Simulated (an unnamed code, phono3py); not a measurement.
**LiH (Fm-3m): lattice thermal conductivity**

Aim: the lattice thermal conductivity of LiH against temperature, and which phonons carry it.

What experiment has found for this phase:
- thermal conductivity 15 W/m/K near room temperature (given in “Combining the AFLOW GIBBS and Elastic Libraries to efficiently and robustly screen thermo-mechanical properties of solids”, 2017, arXiv:1611.05714)
- thermal conductivity 15 W/m/K near room temperature (given in “Predicting the lattice thermal conductivity of solids by solving the Boltzmann transport equation: AFLOW - AAPL an automated, accurate and efficient framework”, 2017, arXiv:1611.05481)

Program: the unnamed code. Level of theory: DFT LDA, scalar-relativistic, plane waves, PAW. Results are calculated unless marked as measured.

The database entry behind the starting cell differs from later determinations by our own check (the deuteride, about 0.2 % short), so it need not match the best structure at ambient conditions.

**1. The structure**

It takes space group Fm-3m (No. 225, cubic). Conventional cell: a = 4.074 Å, b = 4.074 Å, c = 4.074 Å, α = 90.00°, β = 90.00°, γ = 90.00°. Nearest to Li lie 6 H at 2.04 Å. H has 6 Li at 2.04 Å nearest. Farther neighbours are not listed.

**2. Probe on a coarse mesh**

Before spending time, one coarse run tells the gap and the pressure of the starting cell.

input.yaml

```yaml
crystal:
  lattice:
    - [0.0, 2.03675, 2.03675]
    - [2.03675, 0.0, 2.03675]
    - [2.03675, 2.03675, 0.0]
  atoms:
    - { symbol: Li, position: [0.0, 0.0, 0.0] }
    - { symbol: H, position: [0.5, 0.5, 0.5] }
kpoints:
  mp_grid: { grid: [8, 8, 8] }
hamiltonian:
  xc: lda
scf:
  occupations: { method: gaussian, width: 0.1 }
output:
  forces: true
  stress: true
  eigenvalues: true
```

On the command line:

```
dft run input.yaml --threads 8 --pin off --max-ram 16384MiB --backend cpu --events-out ev --progress --plain --runs-dir out
```

Numbers of over 12 decimals in the logs are rounded to 6 here.

The log of the run:

```text
Engine: dft, aarch64-unknown-linux-gnu
Pseudopotentials: kind: paw
Pseudopotential: Li, paw, valence charge 3, recommended cutoff 420 eV (normal), Li.paw
Pseudopotential: H, paw, valence charge 1, recommended cutoff 420 eV (normal), H.paw
Functional definition: SPW92
  exchange = slater_x
  correlation = pw_c
Crystal: 2 atoms, lattice volume = 16.898 Å³
Basis set: ecut = 420 eV, 331 PW (Γ)
Bands: 6, of which v1, the nominal top of the filled ones, is band 2 counted from 1 (1 counted from 0)
Symmetry: 48 space group operations
Space group: Fm-3m (ITA 225), of the structure as read, at distance tolerance 2.6e-5 Å
k-points: 29 of 512
Non-local potential: Li, projectors of the file, l = 0: 3, l = 1: 2, l = 2: 1
Non-local potential: H, projectors of the file, l = 0: 2, l = 1: 1
PAW form: soft (Blöchl's): semilocal exchange-correlation on the pseudo side does not see the compensation charge
PAW one-centre angular grid: Li, 110 points (default); XC on 64 Gauss nodes
PAW one-centre angular grid: H, 110 points (default); XC on 64 Gauss nodes
Initial density: superposition of atomic densities (neutral atoms: chi_scale 0, normalization atom), corrected by the library's trained network
Initial wavefunctions: pseudopotential atomic-orbital guess
Functional: x = slater, c = lda
SCF iter   1: F=—  HF=-218.197325 eV  |F-HF|=—  |Δ(HF+E_count)|=         —  Δρ=1.22e-2  dr2=1.64e-2  ethr=1.77e-3  ⟨swp⟩=3.2  Hψ=1326  notcnv=0
preconditioner: auto → none  [insulator: Δε(μ)=2.520 eV  Ē_g=13.423 eV  σ=0.100 eV  W_gap=1.00  n_scr=0 (ndim 8)  ℏωp=12.8 eV  f_vac=0.000  D(μ)=0.00/eV (n_scr^D=0)  ε∞_Penn≈1.9]
SCF iter   2: F=—  HF=-218.188270 eV  |F-HF|=—  |Δ(HF+E_count)|=   9.06e-3  Δρ=4.08e-3  dr2=1.67e-3  ethr=4.10e-4  ⟨swp⟩=1.1  Hψ=410  notcnv=0
SCF iter   3: F=—  HF=-218.186957 eV  |F-HF|=—  |Δ(HF+E_count)|=   1.31e-3  Δρ=1.58e-4  dr2=1.78e-6  ethr=4.18e-5  ⟨swp⟩=2.1  Hψ=215  notcnv=0
SCF iter   4: F=—  HF=-218.186956 eV  |F-HF|=—  |Δ(HF+E_count)|=   6.29e-7  Δρ=2.04e-5  dr2=5.49e-8  ethr=4.44e-8  ⟨swp⟩=2.2  Hψ=227  notcnv=0
iter 5 did not close the SCF: its close was put off for the readings that it lacked (scf_convergence_deferred on its scf_iter line)
SCF iter   5: F=-218.186956 eV  HF=-218.186956 eV  |F-HF|=1.13e-10  |Δ(HF+E_count)|=   3.17e-8  Δρ=1.71e-6  dr2=2.77e-10  ethr=1.37e-9  ⟨swp⟩=1.1  Hψ=179  notcnv=0
SCF iter   6: F=-218.186956 eV  HF=-218.186956 eV  |F-HF|=1.71e-13  |Δ(HF+E_count)|=  1.58e-10  Δρ=1.23e-7  dr2=9.83e-13  ethr=6.92e-12  ⟨swp⟩=1.1  Hψ=491  notcnv=0
SCF 1 converged in 6 iterations: F = -218.186956 eV  dr2 = 9.83e-13
  greatest PAW one-centre occupation: 1.000 electrons in one spin orbital (limit 2), on the Li atom at site 0 (counted from 0), in its partial waves of l = 0
SCF converged after 6 iterations
Free energy (F): -218.186956 eV
Harris-Foulkes:  -218.186956 eV  (|F-HF|=1.71e-13)
Internal energy: -218.186956 eV  (E = F + TS)
E sigma→0 (E₀):  -218.186956 eV
Fermi energy:    1.796924 eV
--- Per-component energies (eV) ---
  E_band       = -89.656436
  E_kinetic    = 35.025770
  E_local      = -125.410042  (includes V_loc(G=0)·N_el)
  E_nonlocal   = -31.700996
  E_hartree    = 34.977313
  E_xc         = -19.541927
  E_vxc        = -25.490521  (∫ρ·V_xc dr)
  E_paw        = -18.943190  (= ΣΔE_a)
  E_vpaw       = -12.034310  (= ΣTr[D̂ρ^β])
  E_aug_tail   = -0.000968  (compensation charges beyond the density's cutoff)
  E_ewald      = -92.592916
  E_smearing   = -0.000000  (= −TS)
  E_closure    = -0.000000  (closes the sum)
  Σ components = -218.186956   (vs F -218.186956, Δ=0.00e0)
--- Forces (eV/Å), atoms counted from 1 ---
  atom   1  Li    -0.00000000     0.00000000    -0.00000000
  atom   2  H      0.00000000    -0.00000000    -0.00000000
  max |Σ_I F_I| component: 1.24e-30 eV/Å
--- Stress (GPa, compression-positive) ---
       -4.080787       0.000000      -0.000000
        0.000000      -4.080787      -0.000000
       -0.000000      -0.000000      -4.080787
  P = ⅓ Tr σ = -4.0808 GPa (-40.808 kbar)
--- Band table (eV; the first three rows and the last of 29) ---
  k-point 0: bands = ["-43.0030", "-4.9088", "15.9845", "17.3948", "17.3948", "17.3948"]
  k-point 1: bands = ["-42.9967", "-4.6403", "13.7115", "16.3124", "16.8804", "16.8804"]
  k-point 2: bands = ["-42.9812", "-3.8687", "9.6704", "14.9272", "16.2125", "16.2125"]
  k-point 28: bands = ["-42.9458", "0.2388", "5.3343", "5.3343", "11.5760", "17.1940"]
```

Elapsed: 0.2 s, on 8 threads of Arm Neoverse V1, shared host; peak memory 0.24 GiB; 0.59 s of CPU time.

The column dr2 measures how far the density is from self-consistency, as an energy; F and HF (Harris–Foulkes) agree once it is small.

This step gave:

```
pressure          : -4.081 GPa
gap on the k-mesh : 2.656 eV
volume per atom   : 8.449 Å³
```

The start is under -4.1 GPa at this level and looks like an insulator or semiconductor on this mesh.

**3. Relaxation**

The vibrations must be taken about the equilibrium of this functional, not about the starting cell, so the structure is relaxed.

input.yaml, the sections that differ from step 2:

```yaml
kpoints:
  mp_grid: { grid: [10, 10, 10] }
scf:
  occupations: { method: gaussian, width: 0.02 }
relax:
  adjacent_minimum: "off"
  f_tol: 0.005
  max_steps: 80
  cell: { stress_tol: 0.05 }
# crystal, hamiltonian, output: as in step 2
```

The log of the run:

```text
[...]
Crystal: 2 atoms, lattice volume = 16.898 Å³
Basis set: ecut = 420 eV, 331 PW (Γ)
Bands: 6, of which v1, the nominal top of the filled ones, is band 2 counted from 1 (1 counted from 0)
Symmetry: 48 space group operations
[...]
k-points: 47 of 1000
[...]
SCF iter   1: F=—  HF=-218.197468 eV  |F-HF|=—  |Δ(HF+E_count)|=         —  Δρ=1.22e-2  dr2=1.64e-2  ethr=1.77e-3  ⟨swp⟩=4.1  Hψ=2285  notcnv=0
[...]
SCF iter   6: F=-218.187068 eV  HF=-218.187068 eV  |F-HF|=2.56e-13  |Δ(HF+E_count)|=  1.05e-10  Δρ=9.18e-8  dr2=5.64e-13  ethr=1.94e-11  ⟨swp⟩=1.5  Hψ=775  notcnv=0
the search or the solves at the SCF's close seem to have found levels that the self-consistency loop had missed (the run counts 1). By its estimate they hold under 1e-12 electrons; where the run keeps them, the occupations were computed again with them
SCF 1 converged in 6 iterations: F = -218.187068 eV  dr2 = 5.64e-13
[...]
relax step   1: F+E_penalty+E_count = -218.18706751 eV  Δ(F+E_penalty+E_count) = +0.000e0 eV  max|allowed force component| = 2.671e-30 eV/Å  Δτ_max = 0.0000 Å  P = -4.085 GPa  Ω = 16.898 Å³  (6 SCF iters, dr2 threshold 1.00e-7 eV, accepted)
Crystal: 2 atoms, lattice volume = 15.401 Å³
Basis set: ecut = 420 eV, 307 PW (Γ)
[...]
iter 1 solved again at ethr=1.15e-4 eV; its pass at ethr=3.10e-3 eV (dr2=4.61e-3 eV) is discarded
[...]
SCF iter   5: F=-218.213465 eV  HF=-218.213465 eV  |F-HF|=1.34e-11  |Δ(HF+E_count)|=  4.96e-10  Δρ=5.88e-7  dr2=2.88e-11  ethr=1.19e-10  ⟨swp⟩=1.7  Hψ=776  notcnv=0
SCF 2 converged in 5 iterations: F = -218.213465 eV  dr2 = 2.88e-11
relax step   2: F+E_penalty+E_count = -218.21346517 eV  Δ(F+E_penalty+E_count) = -2.640e-2 eV  max|allowed force component| = 2.820e-31 eV/Å  Δτ_max = 0.0000 Å  P = -1.158 GPa  Ω = 15.401 Å³  energy of the carried Pulay correction = +9.388e-4 eV  (5 SCF iters, dr2 threshold 2.00e-7 eV, accepted)
Crystal: 2 atoms, lattice volume = 14.880 Å³
Basis set: ecut = 420 eV, 283 PW (Γ)
[...]
SCF iter   4: F=-218.215443 eV  HF=-218.215443 eV  |F-HF|=3.55e-10  |Δ(HF+E_count)|=   2.05e-7  Δρ=3.50e-6  dr2=1.29e-9  ethr=5.00e-9  ⟨swp⟩=4.1  Hψ=1356  notcnv=0
SCF 3 converged in 4 iterations: F = -218.215443 eV  dr2 = 1.29e-9
relax step   3: F+E_penalty+E_count = -218.21544272 eV  Δ(F+E_penalty+E_count) = -1.978e-3 eV  max|allowed force component| = 1.685e-31 eV/Å  Δτ_max = 0.0000 Å  P = +0.189 GPa  Ω = 14.880 Å³  energy of the carried Pulay correction = +1.286e-3 eV  (4 SCF iters, dr2 threshold 2.00e-7 eV, accepted)
[...]
relax step   4: F+E_penalty+E_count = -218.21543504 eV  Δ(F+E_penalty+E_count) = +7.683e-6 eV  max|allowed force component| = 9.368e-31 eV/Å  Δτ_max = 0.0000 Å  P = -0.007 GPa  Ω = 14.951 Å³  energy of the carried Pulay correction = +1.238e-3 eV  (3 SCF iters, dr2 threshold 8.96e-8 eV, accepted)
[...]
SCF iter   4: F=-218.214454 eV  HF=-218.214454 eV  |F-HF|=3.41e-13  |Δ(HF+E_count)|=  6.76e-10  Δρ=9.09e-8  dr2=2.37e-13  ethr=1.00e-12  ⟨swp⟩=4.1  Hψ=710  notcnv=0
SCF 5 converged in 4 iterations: F = -218.214454 eV  dr2 = 2.37e-13
relax step   5: F+E_penalty+E_count = -218.21445413 eV  Δ(F+E_penalty+E_count) = +9.809e-4 eV  max|allowed force component| = 1.915e-30 eV/Å  Δτ_max = 0.0000 Å  P = -0.050 GPa  Ω = 14.951 Å³  stress off target by 4.97e-2 GPa  SCF on the basis re-selected at this cell (its energy is not comparable with the rows above)  (4 SCF iters)
basis re-selected at this cell: Δ(F+E_penalty+E_count) = +9.809e-4 eV, ΔP = -0.043 GPa vs the last step (what re-selecting the basis moved, of the pressure what is left beyond the Pulay correction that the steps carried, after the strain that the cell walked since its last selection, with what the two solves' SCF thresholds leave and, on support functions, any second-order correction that the steps lacked; it is no m [...]
SCF converged after 4 iterations
Free energy (F): -218.214454 eV
[...]
Internal energy: -218.214454 eV  (E = F + TS)
E sigma→0 (E₀):  -218.214454 eV
Fermi energy:    2.406086 eV
[...]
--- Stress (GPa, compression-positive) ---
       -0.049703       0.000000       0.000000
        0.000000      -0.049703       0.000000
        0.000000       0.000000      -0.049703
  P = ⅓ Tr σ = -0.0497 GPa (-0.497 kbar)
--- Band table (eV; the first three rows and the last of 47) ---
[...]
--- Relaxed structure (4 steps of the walk, 4 accepted, 1 SCFs on fresh bases) ---
  F+E_penalty+E_count = -218.21445413 eV   max|allowed force component| = 1.915e-30 eV/Å   (the final SCF, on the basis selected at the relaxed cell)
  cell:  # Å, volume = 14.9507 Å³
    - [0, 1.955289, 1.955289]
    - [1.955289, 0, 1.955289]
    - [1.955289, 1.955289, 0]
  atoms:
    - { symbol: Li, position: [0, 0, 0] }
    - { symbol: H, position: [0.500000, 0.500000, 0.500000] }
```

Elapsed: 0.82 s, on 8 threads; peak memory 0.27 GiB; 3.4 s of CPU time.

Relaxation path:

| step | energy less that of the first step (eV) | largest force component (eV/Å) | pressure (GPa) | volume (Å³) |
| --- | --- | --- | --- | --- |
| 1 | 0.0000 | 0.0000 | -4.09 | 16.90 |
| 2 | -0.0264 | 0.0000 | -1.16 | 15.40 |
| 3 | -0.0284 | 0.0000 | 0.19 | 14.88 |
| 4 | -0.0284 | 0.0000 | -0.01 | 14.95 |
| 5* | -0.0274 | 0.0000 | -0.05 | 14.95 |

Relaxation steps marked * repeat the geometry before them on a plane-wave basis chosen anew for their cell, so energy and pressure can jump there.

Forces are held to the 48 operations that the run works with; a distortion that breaks them can't arise in this run.

| conventional cell, symmetrised | before | after | change |
| --- | --- | --- | --- |
| a (Å) | 4.074 | 3.911 | -4.0 % |
| b (Å) | 4.074 | 3.911 | -4.0 % |
| c (Å) | 4.074 | 3.911 | -4.0 % |
| volume (Å³/atom) | 8.45 | 7.48 | -11.5 % |

Final coordinates:

```xyz
2
Lattice="0.0000 1.9553 1.9553 1.9553 0.0000 1.9553 1.9553 1.9553 0.0000" Properties=species:S:1:pos:R:3 pbc="T T T"
Li    0.0000    0.0000    0.0000
H     1.9553    1.9553    1.9553
```

This step gave:

* pressure: -0.04970 GPa
* gap on the k-mesh: 2.541 eV
* volume per atom: 7.475 Å³

The relaxation ends with a pressure of -0.05 GPa.

**4. A second relaxation**

The relaxation is run once more from where the first one ended, as the script does after a large change of volume or of the gap, with mesh and occupations reviewed.

input.yaml, the sections that differ from step 3:

```yaml
crystal:
  lattice:
    - [0.0, 1.9552886814, 1.9552886814]
    - [1.9552886814, 0.0, 1.9552886814]
    - [1.9552886814, 1.9552886814, 0.0]
  atoms:
    - { symbol: Li, position: [0.0, 0.0, 0.0] }
    - { symbol: H, position: [0.5, 0.5, 0.5] }
output:
  forces: true
  stress: true
  eigenvalues: true
  write_density: true
  write_potential: true
  elf: true
  volumetric_format: npy
# kpoints, hamiltonian, scf, relax: as in step 3
```

The log of the run:

```text
[...]
Crystal: 2 atoms, lattice volume = 14.951 Å³
Basis set: ecut = 420 eV, 283 PW (Γ)
Bands: 6, of which v1, the nominal top of the filled ones, is band 2 counted from 1 (1 counted from 0)
Symmetry: 48 space group operations
[...]
k-points: 47 of 1000
[...]
SCF iter   1: F=—  HF=-218.224410 eV  |F-HF|=—  |Δ(HF+E_count)|=         —  Δρ=1.27e-2  dr2=1.48e-2  ethr=1.77e-3  ⟨swp⟩=4.3  Hψ=2274  notcnv=0
[...]
SCF iter   6: F=-218.214454 eV  HF=-218.214454 eV  |F-HF|=1.99e-13  |Δ(HF+E_count)|=  1.85e-11  Δρ=8.45e-8  dr2=4.07e-13  ethr=2.29e-11  ⟨swp⟩=3.1  Hψ=937  notcnv=0
SCF 1 converged in 6 iterations: F = -218.214454 eV  dr2 = 4.07e-13
[...]
relax step   1: F+E_penalty+E_count = -218.21445413 eV  Δ(F+E_penalty+E_count) = +0.000e0 eV  max|allowed force component| = 6.800e-31 eV/Å  Δτ_max = 0.0000 Å  P = -0.050 GPa  Ω = 14.951 Å³  (6 SCF iters, accepted)
[...]
SCF iter   1: F=—  HF=-218.214456 eV  |F-HF|=—  |Δ(HF+E_count)|=         —  Δρ=1.07e-7  dr2=6.65e-13  ethr=8.43e-8  ⟨swp⟩=2.6  Hψ=3050  notcnv=0
eigensolver tolerance schedule: the retry pair's looser diagonalisation over-reported the residual by 5068234.41 of it (diagonalisation noise at an unbounded share of the residual, at the tolerance the schedule requests for it); recorded, not acted on — ethr = c·dr2/N_el stays at c = 1.0e-1
[...]
SCF iter   2: F=—  HF=-218.214454 eV  |F-HF|=—  |Δ(HF+E_count)|=   1.45e-6  Δρ=4.52e-8  dr2=9.60e-14  ethr=1.00e-12  ⟨swp⟩=5.0  Hψ=1096  notcnv=0
SCF iter   3: F=-218.214454 eV  HF=-218.214454 eV  |F-HF|=2.84e-14  |Δ(HF+E_count)|=  5.68e-14  Δρ=2.75e-8  dr2=3.73e-14  ethr=1.00e-12  ⟨swp⟩=2.0  Hψ=799  notcnv=0
SCF 2 converged in 3 iterations: F = -218.214454 eV  dr2 = 3.73e-14
relax step   2: F+E_penalty+E_count = -218.21445413 eV  Δ(F+E_penalty+E_count) = +2.842e-14 eV  max|allowed force component| = 5.896e-31 eV/Å  Δτ_max = 0.0000 Å  P = -0.050 GPa  Ω = 14.951 Å³  stress off target by 4.97e-2 GPa  SCF on the basis re-selected at this cell (its energy is not comparable with the rows above)  (3 SCF iters)
[...]
SCF converged after 3 iterations
Free energy (F): -218.214454 eV
[...]
Internal energy: -218.214454 eV  (E = F + TS)
E sigma→0 (E₀):  -218.214454 eV
Fermi energy:    2.406086 eV
[...]
--- Stress (GPa, compression-positive) ---
       -0.049703       0.000000       0.000000
        0.000000      -0.049703      -0.000000
        0.000000       0.000000      -0.049703
  P = ⅓ Tr σ = -0.0497 GPa (-0.497 kbar)
--- Band table (eV; the first three rows and the last of 47) ---
[...]
--- Relaxed structure (1 steps of the walk, 1 accepted, 1 SCFs on fresh bases) ---
[...]
cell:  # Å, volume = 14.9507 Å³
    - [0.0, 1.9552886814, 1.9552886814]
    - [1.9552886814, 0.0, 1.9552886814]
    - [1.9552886814, 1.9552886814, 0.0]
  atoms:
    - { symbol: Li, position: [0.0, 0.0, 0.0] }
    - { symbol: H, position: [0.5, 0.5, 0.5] }
```

The job ended after 0.4 s (8 threads; peak memory 0.26 GiB; 1.5 s of CPU time).

Little changed from the start: no atom moved by 0.005 Å and no cell edge by 0.1 %.

ELF in the ac plane of the conventional cell at fractional y = 0.000, with atoms of Li and H within 0.2 Å of it. It is the smooth field of the valence electrons, not physical close to the nuclei.

Ten even steps from '0' (0.51 × 1e-1) to '9' (9.99 × 1e-1), each cell a mean:
```
96017999995038
31016999984003
00013678752000
55311111111245
99730001001589
99950167401799
99950399711899
99950389601799
99840033101699
87520000001367
11112455531111
10015899973000
74017999995016
97118999995039
```
Columns run along a (3.9 Å), rows up along c (3.9 Å), edges of the conventional cell, whose origin can differ from the input's. Atoms in or near the plane, at fractional coordinates: Li at (0.00, 0.00), Li at (0.50, 0.50), H at (0.50, 0.00), H at (0.00, 0.50).

Electrostatic potential energy in the ac plane of the conventional cell at fractional y = 0.000, with atoms of Li and H within 0.2 Å of it. With pseudopotentials it is smooth inside the atoms' cores, unlike the true potential.

Values in eV, 14 rows by 14 columns, each cell a mean:
```
-31 -22  -9   1   3   0 -19 -28 -10   2   3  -2 -14 -27
-17 -11  -2   2   4   3   0  -3   1   4   3   1  -6 -14
 -3  -1   2   3   4   4   3   3   3   4   4   3   1  -2
  2   3   4   4   3   2   1   1   2   3   4   4   3   3
  1   3   4   4   2  -2  -9 -11  -6   0   3   4   4   2
-17  -4   3   3  -1 -11 -22 -26 -18  -6   2   3   1 -10
-36 -17   1   2  -3 -17 -31 -35 -26 -11   1   3  -3 -28
-28 -10   2   3  -2 -14 -27 -31 -22  -9   1   3   0 -19
 -3   1   4   3   1  -6 -14 -17 -11  -2   2   4   3   0
  3   3   4   4   3   1  -2  -3  -1   2   3   4   4   3
  1   2   3   4   4   3   3   2   3   4   4   3   2   1
-11  -6   0   3   4   4   2   1   3   4   4   2  -2  -9
-26 -18  -6   2   3   1 -10 -17  -4   3   3  -1 -11 -22
-35 -26 -11   1   3  -3 -28 -36 -17   1   2  -3 -17 -31
```
Columns run along a (3.9 Å; values clipped at the 3rd and 97th percentile), rows up along c (3.9 Å), edges of the conventional cell, whose origin can differ from the input's. Atoms in or near the plane, at fractional coordinates: Li at (0.00, 0.00), Li at (0.50, 0.50), H at (0.50, 0.00), H at (0.00, 0.50).

Valence density in the ac plane of the conventional cell at fractional y = 0.000, with atoms of Li and H within 0.2 Å of it. It is the smooth field of the valence electrons, not physical close to the nuclei.

Ten steps, logarithmic in the rise over the least value, from '0' (0.1 e/Å³) to '9' (7.9 e/Å³), each cell a mean:
```
97302355421058
64001233320025
10000122110000
11000001000001
32100033200122
54210478620134
65311699831235
54210589730235
33200256400123
21100001000012
10000011100000
32001223210003
86201345421047
98312356531169
```
Columns run along a (3.9 Å), rows up along c (3.9 Å), edges of the conventional cell, whose origin can differ from the input's. Atoms in or near the plane, at fractional coordinates: Li at (0.00, 0.00), Li at (0.50, 0.50), H at (0.50, 0.00), H at (0.00, 0.50).

[end of part 1 of 5]

[Logs are printed without paths, hosts, clocks, repeated set-up lines and the standing remarks that a program may print on its own settings, such as how far it seeks lower states.]

[Hosts, paths, dates, database ids (printed as entryN), source tags and the programs' standing remarks are cut or masked in the printed files.]

[A step with changed settings may run another functional than the one named; its input shows which.]
